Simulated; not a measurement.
# Al with a Al vacancy: spectral function in the small cell's zone, part 2 of 2

Aim: the bands of Al with a Al vacancy unfolded onto the small cell's zone, to see what the defect does to them.

DFT, PBE, plane-wave PAW, default files, scalar-relativistic.

So far. Step 2 (The host crystal): The run ends at a pressure of -0.54 GPa.

### Step 4. Unfolding onto the small cell (continued)

ELF in the ac plane at fractional y = 0.000, through the centre, with atoms of Al within 0.45 Å of it. It is the smooth field of the valence electrons, not physical close to the nuclei.

Ten even steps from '_' (0.02) to '@' (0.62), each cell a mean:
```
....**##++====++####......::%%##==--==##%%--..
::++@@%%##****##%%@@**::::**%%**--::--**%%**--
%%@@@@@@@@%%%%%%@@@@@@%%%%%%##==::..::==##%%%%
##%%%%@@%%====##@@%%%%####**==::..__..::==**##
++**##%%--____::%%##**++==--::..______..::--==
==++##**..----..**##++==--::..__________..::--
++**##%%--____--%%##**++==--::..______..::--==
##%%%%@@%%====##@@%%%%####**==::..__..::==**##
%%@@@@@@@@%%%%@@@@@@@@%%%%%%##==::..::==##%%%%
..++@@%%**++++**%%@@++::::++%%**--::--**%%**::
::..**##++----++##**..::..::%%##==--==##%%::..
--..**##++----++##**..--::::%%##++==++##%%::..
..==%%%%**====**%%%%==....++@@%%**++**%%@@**..
**%%@@@@%%####%%@@@@%%****@@@@%%######%%@@@@##
##%%@@@@@@****@@@@@@%%####%%@@@@%%**%%@@@@%%##
==++##@@++....++@@%%**++++**@@##--..::##%%##++
--==####..::::..**##==----++%%==__--__==%%**==
--==####..::::..**##==----++%%==__--__==%%**==
++**##@@++....++@@%%**++++**@@%%--..--%%@@##++
##%%@@@@@@####@@@@@@%%####%%@@@@%%**%%@@@@%%##
**%%@@@@########@@@@%%****@@@@%%######%%@@@@**
..--%%%%**====++%%%%==....++@@%%**++**%%@@++..
--..**##++----==##**..--::..%%##++==++##%%::..
```
Columns run along a (8.1 Å), rows up along c (8.1 Å). Atoms in or near the plane, at fractional coordinates: Al at (0.50, 0.00), Al at (0.75, 0.25), Al at (0.00, 0.00), Al at (0.25, 0.25), Al at (0.50, 0.50), Al at (0.00, 0.50), Al at (0.25, 0.75).

Valence density in the ac plane at fractional y = 0.000, through the centre, with atoms of Al within 0.45 Å of it. It is the smooth field of the valence electrons, not physical close to the nuclei.

Ten even steps from '0' (0.02 e/Å³) to '9' (0.21 e/Å³), each cell a mean:
```
25886556885235864346863
68987667898667743234676
89999889999887531113468
78899779988764310001346
56896336986543100000134
46885224886432100000123
56896336986543100000134
78899779988764310001346
99999899999987531113578
58987667898557743234775
25886556885235864346863
24886556884225975457862
47986556897458986668985
89988778899889988888998
88899889988888999899988
66898557986667996469976
55785225875556973237865
55785225875556873237865
66898558986667996569976
88899889988888999899988
89988778899889988888998
46986556897458986668985
24886556884225975457862
```
Columns run along a (8.1 Å), rows up along c (8.1 Å). Atoms in or near the plane, at fractional coordinates: Al at (0.50, 0.00), Al at (0.75, 0.25), Al at (0.00, 0.00), Al at (0.25, 0.25), Al at (0.50, 0.50), Al at (0.00, 0.50), Al at (0.25, 0.75).

Electrostatic potential energy in the ac plane at fractional y = 0.000, through the centre, with atoms of Al within 0.45 Å of it. With pseudopotentials it is smooth inside the atoms' cores, unlike the true potential.

Ten even steps from '0' (-10 eV) to '9' (11 eV), each cell a mean:
```
40168998710430379997303
00478888740001589998610
35676556765335899999863
77762002577778999999987
98730220278999999999999
98720551178999999999999
88730220378899999999999
77762002577778999999987
34676556765335799999853
00478888740000589998510
41168998711440379997303
51168998711540378997304
10378888730110578887500
13677777763114677777641
67774224677777753125777
88740000478888620102688
98720440278998502520589
98720440278998502520589
88740000478888620002688
67774224777667763236776
13677777763114677777641
10378888730110478887500
51168998611540378997304
```
Columns run along a (8.1 Å; values clipped at the 3rd and 97th percentile), rows up along c (8.1 Å). Atoms in or near the plane, at fractional coordinates: Al at (0.50, 0.00), Al at (0.75, 0.25), Al at (0.00, 0.00), Al at (0.25, 0.25), Al at (0.50, 0.50), Al at (0.00, 0.50), Al at (0.25, 0.75).

The spectra weight each projected shell by its atomic cross section (Dirac–Hartree–Slater) and angular factor, for linear light with the analyser at 54.7° from the polarisation. Broadening, on top of any smearing of the DOS itself: a Gaussian of 0.2 eV and a Lorentzian of 0.1 eV plus 0 times the binding energy (full widths), Fermi edge at 20 K. Curves are cut 10 eV under the photon energy, above any shell that the free atom's threshold puts out of reach, or at the lower edge of the window: 11.2 eV at 21.2 eV, 12.7 eV at 60 eV, 12.7 eV at 1486.7 eV and 12.7 eV at 5414.7 eV. Dipole terms alone, which is rough above 3 keV; no background, satellites or final-state effects.

Share of each shell in the spectrum's area (%), by photon energy:

| shell | 21.2 eV | 60 eV | 1486.7 eV | 5414.7 eV |
| --- | --- | --- | --- | --- |
| Al 3s | 50.4 | 37.1 | 80.2 | 93.1 |
| Al 3p | 49.6 | 62.9 | 19.8 | 6.9 |

Cross sections used, in Mb an electron:

```
shell  21.2 eV  60 eV  1486.7 eV  5414.7 eV
Al 3s     0.15   0.11     3.5e-4     1.3e-5
Al 3p    0.070  0.084     4.0e-5     4.4e-7
```

States with weight above 0.08 nearest the zero at X of the zone, within the window kept, -8.8 to 2.9 eV (levels that the program groups as degenerate share a row):

```csv
E (eV),"weight, total"
-2.70,0.96
-1.45,0.66
-1.21,0.29
```

States with weight above 0.08 nearest the zero at U of the zone, within the window kept, -8.8 to 2.9 eV (levels that the program groups as degenerate share a row):

```
E (eV)  weight, total
 -1.81           0.25
 -1.77           0.50
 -1.24           0.25
 -1.20           0.22
 -1.15           0.24
 -1.03           0.47
 -0.35           0.50
 -0.32           0.25
  0.32           0.17
```

States with weight above 0.08 nearest the zero at K of the zone, within the window kept, -8.8 to 2.9 eV (levels that the program groups as degenerate share a row):

```csv
E (eV),"weight, total"
-1.81,0.25
-1.77,0.50
-1.24,0.25
-1.20,0.22
-1.15,0.24
-1.03,0.47
-0.35,0.50
-0.32,0.25
0.32,0.17
```

The largest force component on a free atom is 0.001 eV/Å, so the atoms are at rest for these settings too. At the Fermi level the DOS is 6.61 states/eV a cell, and on the broadened curves Al 3p holds 64 % of the total there.

### Step 5. What came out

```
least gap of the main run, on its meshes and path                                                       : under 0.05 eV or none
weight of the stored levels near the edges (6 eV each way at most) held by levels of under half a state : 58 %, in 4.3 levels a point
strongest listed peak within 13 eV of the zero, at 1486.7 eV                                            : 0.8 eV binding, mostly Al 3s
strongest listed peak within 13 eV of the zero, at 21.2 eV                                              : 0.8 eV binding, mostly Al 3p
```

What this shows: In Al with a Al vacancy, 24 % of the unfolded weight of the stored levels near the edges (6 eV each way at most) lies in levels of weight 0.8 or more, which follow one band of the small cell, and 58 % in levels under 0.5; close or degenerate levels can share a band's weight without a visible splitting, and the cell has no clear gap on its mesh. At 21.2 eV the valence spectrum has its highest listed peaks within 10.8 eV at 0.8 eV (Al 3p), 2.2 eV (Al 3p), 2.6 eV (Al 3p), 3.6 eV (Al 3p) and 3.9 eV (Al 3p). At 1486.7 eV the valence spectrum has its highest listed peaks within 12.2 eV at 0.8 eV (Al 3s), 1.8 eV (Al 3s), 3.5 eV (Al 3s), 4.0 eV (Al 3s) and 5.2 eV (Al 3s). The shell named is the one with most of the intensity, cross sections included, not always the one with most states there. In the main run, from 1486.7 eV towards hard X-rays the Al 3s share grows by 13 points, as its cross section falls more slowly with photon energy than those of the shells it gains on. Point labels of the unfolded spectra are those of the small cell's ideal zone; band tables of other cells use their own zones, and a strained cell shifts the points a little. One cell of 31 atoms and one direction of each star were sampled; over many such cells the split levels would merge into broadened bands.

Measured cost of this study's runs, whether or not they are used above (PBE, Al, cutoff 420 eV), all on 2 threads of Arm Neoverse V1, shared host:

| run | atoms | k-mesh | wall time |
| --- | --- | --- | --- |
| SCF | 1 | 10×10×10 | 0.28 s |
| relaxation of atoms | 31 | 4×4×4 | 37 s |
| SCF, states at listed k-points and DOS | 31 | 4×4×4 | 76 s |

[Logs are printed without paths, hosts, clocks, repeated set-up lines and the standing remarks that a program may print on its own settings, such as how far it seeks lower states.]

[Hosts, paths, dates, database ids (printed as entryN), source tags and the programs' standing remarks are cut or masked in the printed files.]

[Maps of the electrostatic potential energy from the program leave out the sawtooth potential of an applied field or a dipole correction, so their vacuum need not be flat; work functions include it.]
